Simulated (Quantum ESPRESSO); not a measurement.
# The (100) face of bcc K (6-atom slab): surface electronic structure, part 5 of 7

How far below the vacuum do the levels of the (100) face of bcc K (6-atom slab) lie, and where along the normal do they sit?

Quantum ESPRESSO 7.5; DFT, PBEsol, plane waves, ultrasoft GBRV pseudopotentials, scalar-relativistic.

So far, work function, upper face (eV): step 5 (planar potential and vacuum level) 2.26.

## (7) Bands by layer

The bands are solved at chosen points on the fixed potential, and their plane-wave coefficients give each state's share by layer.

The input, bands.in:

```
&control
  calculation = 'bands'
  prefix = 'pes'
  outdir = './tmp'
  pseudo_dir = './pp'
  verbosity = 'high'
/
&system
  ibrav = 0
  nat = 6
  ntyp = 1
  ecutwfc = 40.0
  ecutrho = 200.0
  occupations = 'smearing'
  nbnd = 50
  smearing = 'fd'
  degauss = 0.00367
/
&electrons
  conv_thr = 3.6e-08
  mixing_beta = 0.3
  electron_maxstep = 120
  mixing_mode = 'local-TF'
  diago_full_acc = .true.
/
ATOMIC_SPECIES
K 39.0983 k_pbesol_v1.4.uspp.F.UPF
CELL_PARAMETERS angstrom
 5.224999970 0.000000000 0.000000000
 0.000000000 5.224999970 0.000000000
 0.000000000 0.000000000 26.062498420
ATOMIC_POSITIONS crystal
K 1.000000000 1.000000000 0.750599550
K 0.500000000 0.500000000 0.650359740
K 1.000000000 1.000000000 0.550119930
K 0.500000000 0.500000000 0.449880110
K 1.000000000 1.000000000 0.349640300
K 0.500000000 0.500000000 0.249400490
K_POINTS crystal
48
 0.50000000 0.50000000 0.00000000 1
 0.47500000 0.47500000 0.00000000 1
 0.45000000 0.45000000 0.00000000 1
 0.42500000 0.42500000 0.00000000 1
 0.40000000 0.40000000 0.00000000 1
 0.37500000 0.37500000 0.00000000 1
 ! [... 40 more points ...]
 0.50000000 0.42857143 0.00000000 1
 0.50000000 0.46428571 0.00000000 1
```

On the command line:

```
> OMP_NUM_THREADS=1 mpirun -n 4 pw.x -nk 4 -in bands.in > bands.out
```

Log:

```text
[banner, memory and clock lines left out]
Program PWSCF v.7.5 starts

          URL

     Atomic positions and unit cell read from directory:
     ./tmp/pes.save/

     Message from routine setup:
     using ibrav=0 with symmetry is DISCOURAGED, use correct ibrav instead

     G-vector sticks info

     bravais-lattice index     =            0
     lattice parameter (alat)  =       9.8738  a.u.
     unit-cell volume          =    4801.5917 (a.u.)^3
     number of atoms/cell      =            6
     number of atomic types    =            1
     number of electrons       =        54.00
     number of Kohn-Sham states=           50
     kinetic-energy cutoff     =      40.0000  Ry
     charge density cutoff     =     200.0000  Ry
     Exchange-correlation= SLA  PW   PSX  PSC
                           (   1   4  10   8   0   0   0)

     celldm(1)=   9.873819  celldm(2)=   0.000000  celldm(3)=   0.000000
     celldm(4)=   0.000000  celldm(5)=   0.000000  celldm(6)=   0.000000

     crystal axes: (cart. coord. in units of alat)
               a(1) = (   1.000000   0.000000   0.000000 )
               a(2) = (   0.000000   1.000000   0.000000 )
               a(3) = (   0.000000   0.000000   4.988038 )

     reciprocal axes: (cart. coord. in units 2 pi/alat)
               b(1) = (  1.000000  0.000000  0.000000 )
               b(2) = (  0.000000  1.000000  0.000000 )
               b(3) = (  0.000000  0.000000  0.200480 )

     PseudoPot. # 1 for K  read from file:
     ./pp/k_pbesol_v1.4.uspp.F.UPF
     Pseudo is Ultrasoft + core correction, Zval =  9.0
     Generated by new atomic code, or converted to UPF format
     Using radial grid of  841 points,  6 beta functions with:
                l(1) =   0
                l(2) =   0
                l(3) =   1
                l(4) =   1
                l(5) =   2
                l(6) =   2
     Q(r) pseudized with  6 coefficients,  rinner =    1.500   1.500   1.500
                                                       1.500   1.500

     atomic species   valence    mass     pseudopotential
     K                 9.00    39.09830     K ( 1.00)

     16 Sym. Ops., with inversion, found ( 8 have fractional translation)

                                    s                        frac. trans.

      isym =  1     identity

 cryst.   s( 1) = (     1          0          0      )
                  (     0          1          0      )
                  (     0          0          1      )

 cart.    s( 1) = (  1.0000000  0.0000000  0.0000000 )
                  (  0.0000000  1.0000000  0.0000000 )
                  (  0.0000000  0.0000000  1.0000000 )

      isym =  2     180 deg rotation - cart. axis [0,0,1]

 cryst.   s( 2) = (    -1          0          0      )
                  (     0         -1          0      )
                  (     0          0          1      )

 cart.    s( 2) = ( -1.0000000  0.0000000  0.0000000 )
                  (  0.0000000 -1.0000000  0.0000000 )
                  (  0.0000000  0.0000000  1.0000000 )

      isym =  3     180 deg rotation - cart. axis [0,1,0]

 cryst.   s( 3) = (    -1          0          0      )    f =(  0.5000000 )
                  (     0          1          0      )       (  0.5000000 )
                  (     0          0         -1      )       ( -0.0000000 )

 cart.    s( 3) = ( -1.0000000  0.0000000  0.0000000 )    f =(  0.5000000 )
                  (  0.0000000  1.0000000  0.0000000 )       (  0.5000000 )
                  (  0.0000000  0.0000000 -1.0000000 )       ( -0.0000002 )

      isym =  4     180 deg rotation - cart. axis [1,0,0]

 cryst.   s( 4) = (     1          0          0      )    f =(  0.5000000 )
                  (     0         -1          0      )       (  0.5000000 )
                  (     0          0         -1      )       ( -0.0000000 )

 cart.    s( 4) = (  1.0000000  0.0000000  0.0000000 )    f =(  0.5000000 )
                  (  0.0000000 -1.0000000  0.0000000 )       (  0.5000000 )
                  (  0.0000000  0.0000000 -1.0000000 )       ( -0.0000002 )

      isym =  5     180 deg rotation - cart. axis [1,1,0]

 cryst.   s( 5) = (     0          1          0      )    f =(  0.5000000 )
                  (     1          0          0      )       (  0.5000000 )
                  (     0          0         -1      )       ( -0.0000000 )

 cart.    s( 5) = (  0.0000000  1.0000000  0.0000000 )    f =(  0.5000000 )
                  (  1.0000000  0.0000000  0.0000000 )       (  0.5000000 )
                  (  0.0000000  0.0000000 -1.0000000 )       ( -0.0000002 )

      isym =  6     180 deg rotation - cart. axis [1,-1,0]

 cryst.   s( 6) = (     0         -1          0      )    f =(  0.5000000 )
                  (    -1          0          0      )       (  0.5000000 )
                  (     0          0         -1      )       ( -0.0000000 )

 cart.    s( 6) = (  0.0000000 -1.0000000  0.0000000 )    f =(  0.5000000 )
                  ( -1.0000000  0.0000000  0.0000000 )       (  0.5000000 )
                  (  0.0000000  0.0000000 -1.0000000 )       ( -0.0000002 )

      isym =  7      90 deg rotation - cart. axis [0,0,-1]

 cryst.   s( 7) = (     0         -1          0      )
                  (     1          0          0      )
                  (     0          0          1      )

 cart.    s( 7) = (  0.0000000  1.0000000  0.0000000 )
                  ( -1.0000000  0.0000000  0.0000000 )
                  (  0.0000000  0.0000000  1.0000000 )

      isym =  8      90 deg rotation - cart. axis [0,0,1]

 cryst.   s( 8) = (     0          1          0      )
                  (    -1          0          0      )
                  (     0          0          1      )

 cart.    s( 8) = (  0.0000000 -1.0000000  0.0000000 )
                  (  1.0000000  0.0000000  0.0000000 )
                  (  0.0000000  0.0000000  1.0000000 )

      isym =  9     inversion

 cryst.   s( 9) = (    -1          0          0      )    f =(  0.5000000 )
[...]
cart.    s( 9) = ( -1.0000000  0.0000000  0.0000000 )    f =(  0.5000000 )
[...]
isym = 10     inv. 180 deg rotation - cart. axis [0,0,1]

 cryst.   s(10) = (     1          0          0      )    f =(  0.5000000 )
[...]
cart.    s(10) = (  1.0000000  0.0000000  0.0000000 )    f =(  0.5000000 )
[...]
isym = 11     inv. 180 deg rotation - cart. axis [0,1,0]

 cryst.   s(11) = (     1          0          0      )
[...]
cart.    s(11) = (  1.0000000  0.0000000  0.0000000 )
[...]
isym = 12     inv. 180 deg rotation - cart. axis [1,0,0]

 cryst.   s(12) = (    -1          0          0      )
[...]
k(    5) = (   0.4000000   0.4000000   0.0000000), wk =   0.0416667
        k(    6) = (   0.3750000   0.3750000   0.0000000), wk =   0.0416667
        k(    7) = (   0.3500000   0.3500000   0.0000000), wk =   0.0416667
        k(    8) = (   0.3250000   0.3250000   0.0000000), wk =   0.0416667
        k(    9) = (   0.3000000   0.3000000   0.0000000), wk =   0.0416667
        k(   10) = (   0.2750000   0.2750000   0.0000000), wk =   0.0416667
        k(   11) = (   0.2500000   0.2500000   0.0000000), wk =   0.0416667
        k(   12) = (   0.2250000   0.2250000   0.0000000), wk =   0.0416667
        k(   13) = (   0.2000000   0.2000000   0.0000000), wk =   0.0416667
        k(   14) = (   0.1750000   0.1750000   0.0000000), wk =   0.0416667
        k(   15) = (   0.1500000   0.1500000   0.0000000), wk =   0.0416667
        k(   16) = (   0.1250000   0.1250000   0.0000000), wk =   0.0416667
[...]
cryst. coord.
[...]
k(   41) = (   0.5000000   0.2142857   0.0000000), wk =   0.0416667
        k(   42) = (   0.5000000   0.2500000   0.0000000), wk =   0.0416667
        k(   43) = (   0.5000000   0.2857143   0.0000000), wk =   0.0416667
        k(   44) = (   0.5000000   0.3214286   0.0000000), wk =   0.0416667
        k(   45) = (   0.5000000   0.3571429   0.0000000), wk =   0.0416667
        k(   46) = (   0.5000000   0.3928571   0.0000000), wk =   0.0416667
        k(   47) = (   0.5000000   0.4285714   0.0000000), wk =   0.0416667
        k(   48) = (   0.5000000   0.4642857   0.0000000), wk =   0.0416667

     Dense  grid:   229345 G-vectors     FFT dimensions: (  48,  48, 225)

     Smooth grid:   164035 G-vectors     FFT dimensions: (  40,  40, 200)

     Dynamical RAM for                 wfc:      15.65 MB

     Dynamical RAM for     wfc (w. buffer):      15.65 MB

     Dynamical RAM for           str. fact:       3.50 MB

     Dynamical RAM for           local pot:       0.00 MB

     Dynamical RAM for          nlocal pot:      33.80 MB

     Dynamical RAM for                qrad:       1.14 MB

     Dynamical RAM for          rho,v,vnew:      22.36 MB

     Dynamical RAM for           G-vectors:      14.37 MB

     Dynamical RAM for          h,s,v(r/c):       0.46 MB

     Dynamical RAM for          <psi|beta>:       0.08 MB

     Dynamical RAM for                 psi:      31.30 MB

     Dynamical RAM for                hpsi:      31.30 MB

     Dynamical RAM for                spsi:      31.30 MB

     Dynamical RAM for      wfcinit/wfcrot:      31.36 MB

     Dynamical RAM for           addusdens:     170.60 MB

     The potential is recalculated from file :
     ./tmp/pes.save/charge-density

     negative rho (up, down):  1.989E-07 0.000E+00
     Starting wfcs are   48 randomized atomic wfcs +    2 random wfcs

     Band Structure Calculation
     Davidson diagonalization with overlap

     Computing kpt #:     1  of    12 on this pool

     Computing kpt #:     2  of    12 on this pool

     Computing kpt #:     3  of    12 on this pool
     c_bands:  2 eigenvalues not converged

     Computing kpt #:     4  of    12 on this pool

     Computing kpt #:     5  of    12 on this pool

     Computing kpt #:     6  of    12 on this pool

     Computing kpt #:     7  of    12 on this pool

     Computing kpt #:     8  of    12 on this pool

     Computing kpt #:     9  of    12 on this pool

     Computing kpt #:    10  of    12 on this pool

     Computing kpt #:    11  of    12 on this pool

     Computing kpt #:    12  of    12 on this pool

     ethr =  6.67E-11,  avg # of iterations =107.9

     End of band structure calculation

          k = 0.5000 0.5000 0.0000 ( 20548 PWs)   bands (ev):

   -32.0449 -32.0449 -31.7258 -31.7258 -31.6959 -31.6959 -15.5873 -15.5873
   -15.5734 -15.5734 -15.5734 -15.5734 -15.2949 -15.2949 -15.2639 -15.2639
   -15.2624 -15.2624 -15.2348 -15.2348 -15.2313 -15.2313 -15.2243 -15.2243
     0.8340   0.8340   1.0291   1.0291   1.2082   1.2082   1.2425   1.2425
     1.5986   1.5986   1.6871   1.6871   2.0981   2.0981   2.6254   2.6254
     2.9474   2.9474   3.0547   3.0547   3.3207   3.3207   3.8228   3.8228
     4.4380   4.4380

          k = 0.4750 0.4750 0.0000 ( 20538 PWs)   bands (ev):

   -32.0449 -32.0449 -31.7258 -31.7258 -31.6959 -31.6959 -15.5874 -15.5873
   -15.5734 -15.5734 -15.5733 -15.5732 -15.2947 -15.2947 -15.2663 -15.2638
   -15.2627 -15.2599 -15.2348 -15.2348 -15.2313 -15.2311 -15.2243 -15.2243
     0.6834   0.8407   1.0106   1.0327   1.1736   1.2221   1.2462   1.4382
     1.4576   1.6024   1.6833   1.8158   2.0657   2.1022   2.5776   2.6299
     2.9259   2.9818   3.0599   3.0970   3.3137   3.3260   3.8440   3.8628
     4.4502   4.4531

          k = 0.4500 0.4500 0.0000 ( 20560 PWs)   bands (ev):

   -32.0449 -32.0449 -31.7258 -31.7257 -31.6959 -31.6959 -15.5874 -15.5874
   -15.5733 -15.5732 -15.5732 -15.5732 -15.2944 -15.2942 -15.2692 -15.2637
   -15.2633 -15.2568 -15.2350 -15.2347 -15.2312 -15.2305 -15.2245 -15.2243
     0.4680   0.7859   0.8746   1.0433   1.2059   1.2572   1.2933   1.4104
[...]
4.4821   4.4889

          k = 0.4250 0.4250 0.0000 ( 20530 PWs)   bands (ev):

[...]
4.3864   4.5061

          k = 0.4000 0.4000 0.0000 ( 20514 PWs)   bands (ev):

[...]
4.4137   4.4254

          k = 0.3750 0.3750 0.0000 ( 20496 PWs)   bands (ev):

[...]
4.3680   4.5416

          k = 0.3500 0.3500 0.0000 ( 20520 PWs)   bands (ev):

[...]
4.5548   4.6776

          k = 0.3250 0.3250 0.0000 ( 20526 PWs)   bands (ev):

[...]
4.7431   4.7894

          k = 0.3000 0.3000 0.0000 ( 20520 PWs)   bands (ev):

[...]
4.8041   4.8280

          k = 0.2750 0.2750 0.0000 ( 20514 PWs)   bands (ev):

[...]
4.7742   4.7988

          k = 0.2500 0.2500 0.0000 ( 20508 PWs)   bands (ev):

[...]
4.7440   4.7532

          k = 0.2250 0.2250 0.0000 ( 20506 PWs)   bands (ev):

[...]
4.6799   4.7482

          k = 0.2000 0.2000 0.0000 ( 20504 PWs)   bands (ev):

[...]
4.6131   4.7493

          k = 0.1750 0.1750 0.0000 ( 20482 PWs)   bands (ev):

[...]
4.5517   4.5755

          k = 0.1500 0.1500 0.0000 ( 20476 PWs)   bands (ev):

[...]
4.4655   4.5053

          k = 0.1250 0.1250 0.0000 ( 20446 PWs)   bands (ev):

[...]
k = 0.5000 0.2143 0.0000 ( 20570 PWs)   bands (ev):

[...]
4.5677   4.5677

          k = 0.5000 0.2500 0.0000 ( 20546 PWs)   bands (ev):

[...]
4.5448   4.5448

          k = 0.5000 0.2857 0.0000 ( 20540 PWs)   bands (ev):

[...]
4.5525   4.5525

          k = 0.5000 0.3214 0.0000 ( 20514 PWs)   bands (ev):

[...]
4.5203   4.5203

          k = 0.5000 0.3571 0.0000 ( 20538 PWs)   bands (ev):

[...]
4.4784   4.4784

          k = 0.5000 0.3929 0.0000 ( 20544 PWs)   bands (ev):

[...]
4.5220   4.5223

          k = 0.5000 0.4286 0.0000 ( 20548 PWs)   bands (ev):

[...]
1.5472   1.5472   1.8331   1.8331   2.0840   2.0840   2.5518   2.5518
     2.9352   2.9352   3.1610   3.1610   3.3323   3.3323   3.9388   3.9388
     4.4909   4.4909

          k = 0.5000 0.4643 0.0000 ( 20540 PWs)   bands (ev):

   -32.0449 -32.0449 -31.7258 -31.7258 -31.6959 -31.6959 -15.5873 -15.5873
   -15.5735 -15.5735 -15.5733 -15.5733 -15.2947 -15.2947 -15.2655 -15.2655
   -15.2609 -15.2609 -15.2348 -15.2348 -15.2312 -15.2312 -15.2242 -15.2242
     0.7448   0.7448   1.0700   1.0700   1.1288   1.1288   1.3793   1.3793
     1.5112   1.5112   1.7677   1.7677   2.0850   2.0850   2.6029   2.6029
     2.9504   2.9504   3.0827   3.0827   3.3203   3.3203   3.8541   3.8541
     4.4520   4.4520

     XML data file, pseudopotentials, collected wavefunctions

                                        0.00s GPU  (    1309 calls)
```

Elapsed: 4 min, on 4 MPI ranks of Intel Xeon 6975P-C (Granite Rapids), shared host; 16 min of CPU time.

A(k,E), total over k along the path and E. Zero: Fermi level.

Ten even steps from '0' (0.0 eV⁻¹) to '9' (11.6 eV⁻¹), each cell a mean:
```
322455555469999999999963123223
775334666653233333334577643577
443466543222222223333334676444
346755445444444433232222466543
776455443221112333222222235777
976543211011111123322322223368
222111110111111111332333333432
001211111111111111123334432100
000011111100000111122221000000
000001221111111111210000000000
000000011222122211000000000000
000000000000100000000000000000
000000000000000000000000000000
000000000000000000000000000000
000000000000000000000000000000
000000000000000000000000000000
000000000000000000000000000000
000000000000000000000000000000
000000000000000000000000000000
000000000000000000000000000000
000000000000000000000000000000
000000000000000000000000000000
```
Columns: k along the path (Å⁻¹) from 0 to 2.05; rows upwards: E (eV) from -7.7 to 3.60.

A(k,E), top over k along the path and E. Zero: Fermi level.

Ten even steps from '0' (0.00 eV⁻¹) to '9' (2.72 eV⁻¹), each cell a mean:
```
223665545444444555555553134422
997434554432222232223445643599
554565432222222223333334577655
356654444433333433332222344443
654343222111111222222322233567
433321111001110012222333223334
011111110111111111222333322210
000111111111111111122222210000
000001111100000111111000000000
000000011111111111000000000000
000000000011111100000000000000
000000000000000000000000000000
000000000000000000000000000000
000000000000000000000000000000
000000000000000000000000000000
000000000000000000000000000000
000000000000000000000000000000
000000000000000000000000000000
000000000000000000000000000000
000000000000000000000000000000
000000000000000000000000000000
000000000000000000000000000000
```
Columns: k along the path (Å⁻¹) from 0 to 2.05; rows upwards: E (eV) from -7.7 to 3.60.

A(k,E), middle over k along the path and E. Zero: Fermi level.

Ten even steps from '0' (0.00 eV⁻¹) to '9' (2.21 eV⁻¹), each cell a mean:
```
211122223359999998877731000112
222112444431111121122366432222
322244332222122112211123443223
124543333222222221121112465421
665333443211011222111211113666
766543211000100022221111123457
231210000111111101212333321343
001111100000000000132112343100
000111111100000111112332100000
000001110011111001110000000000
000000012111011121000000000000
000000000001110000000000000000
000000000000000000000000000000
000000000000000000000000000000
000000000000000000000000000000
000000000000000000000000000000
000000000000000000000000000000
000000000000000000000000000000
000000000000000000000000000000
000000000000000000000000000000
000000000000000000000000000000
000000000000000000000000000000
```
Columns: k along the path (Å⁻¹) from 0 to 2.05; rows upwards: E (eV) from -7.7 to 3.60.

Peaks of A(k,E) at the labelled points: for each region the eleven nearest the zero at most, each over 6 % of that point's highest, and the highest may be left out; weight and spread sum the levels within three half widths or 0.3 eV, so near peaks share levels. Peaks of the spectral function, the first 40 of 87 rows:

```
point  weight on  E (eV)  A (1/eV)  weight near the peak  rms spread of levels (eV)
    M      total    0.56     9.963                     4                      0.098
    M      total    0.74     11.76                     8                      0.163
    M      total    0.94     17.37                     6                      0.094
    M      total    1.34     13.34                     4                      0.044
    M      total     1.8     8.891                     2                          0
    M      total    2.34     9.201                     2                          0
    M      total    2.68     12.17                     4                      0.054
    M      total    2.74      12.2                     6                      0.157
    M      total    3.04     9.283                     4                      0.133
    M      total    3.54     8.374                     2                          0
    M        top    0.56     0.607                 0.191                      0.097
    M        top    0.94     2.492                 0.682                      0.069
    M        top    1.38     3.417                 1.027                      0.044
    M        top    1.82     2.034                 0.453                          0
    M        top    2.34     2.512                 0.536                          0
    M        top    2.68     4.398                 1.476                      0.054
    M        top    2.74       4.3                   1.9                      0.142
    M        top    3.02     2.127                 1.135                      0.129
    M        top    3.54     1.594                 0.372                          0
    M     middle    0.56     2.566                  1.14                      0.097
    M     middle    0.74     2.858                 1.314                      0.132
    M     middle    1.32     2.791                 0.848                      0.043
    M     middle     1.8     0.619                 0.114                          0
    M     middle    2.34     1.547                 0.369                          0
    M     middle    2.68     0.396                 0.082                      0.054
    M     middle    2.76     0.413                 0.389                      0.132
    M     middle    3.04     1.301                  0.35                      0.087
    M     middle    3.54     1.381                 0.336                          0
    Γ      total    -2.1     4.216                     1                          0
    Γ      total   -1.74     4.226                     1                          0
    Γ      total   -1.16     4.177                     1                          0
    Γ      total   -0.44     4.157                     1                          0
    Γ      total    0.28     4.183                     1                          0
    Γ      total       1     4.287                     1                          0
    Γ      total    1.54     5.035                     2                      0.102
    Γ      total    1.74     5.843                     4                      0.185
    Γ      total     1.9     6.262                     3                       0.12
    Γ      total    2.02     5.783                     3                       0.12
    Γ      total    2.52      4.99                     2                      0.105
    Γ        top    -2.1     0.281                 0.059                          0
```

(Part 5 of 7 ends here.)

[Logs are printed without paths, hosts, clocks, repeated set-up lines and the standing remarks that a program may print on its own settings, such as how far it seeks lower states.]

[Hosts, paths, dates, database ids (printed as entryN), source tags and the programs' standing remarks are cut or masked in the printed files.]

[Maps of the electrostatic potential energy from the unnamed code leave out the sawtooth potential of an applied field or a dipole correction, so their vacuum need not be flat; work functions include it.]
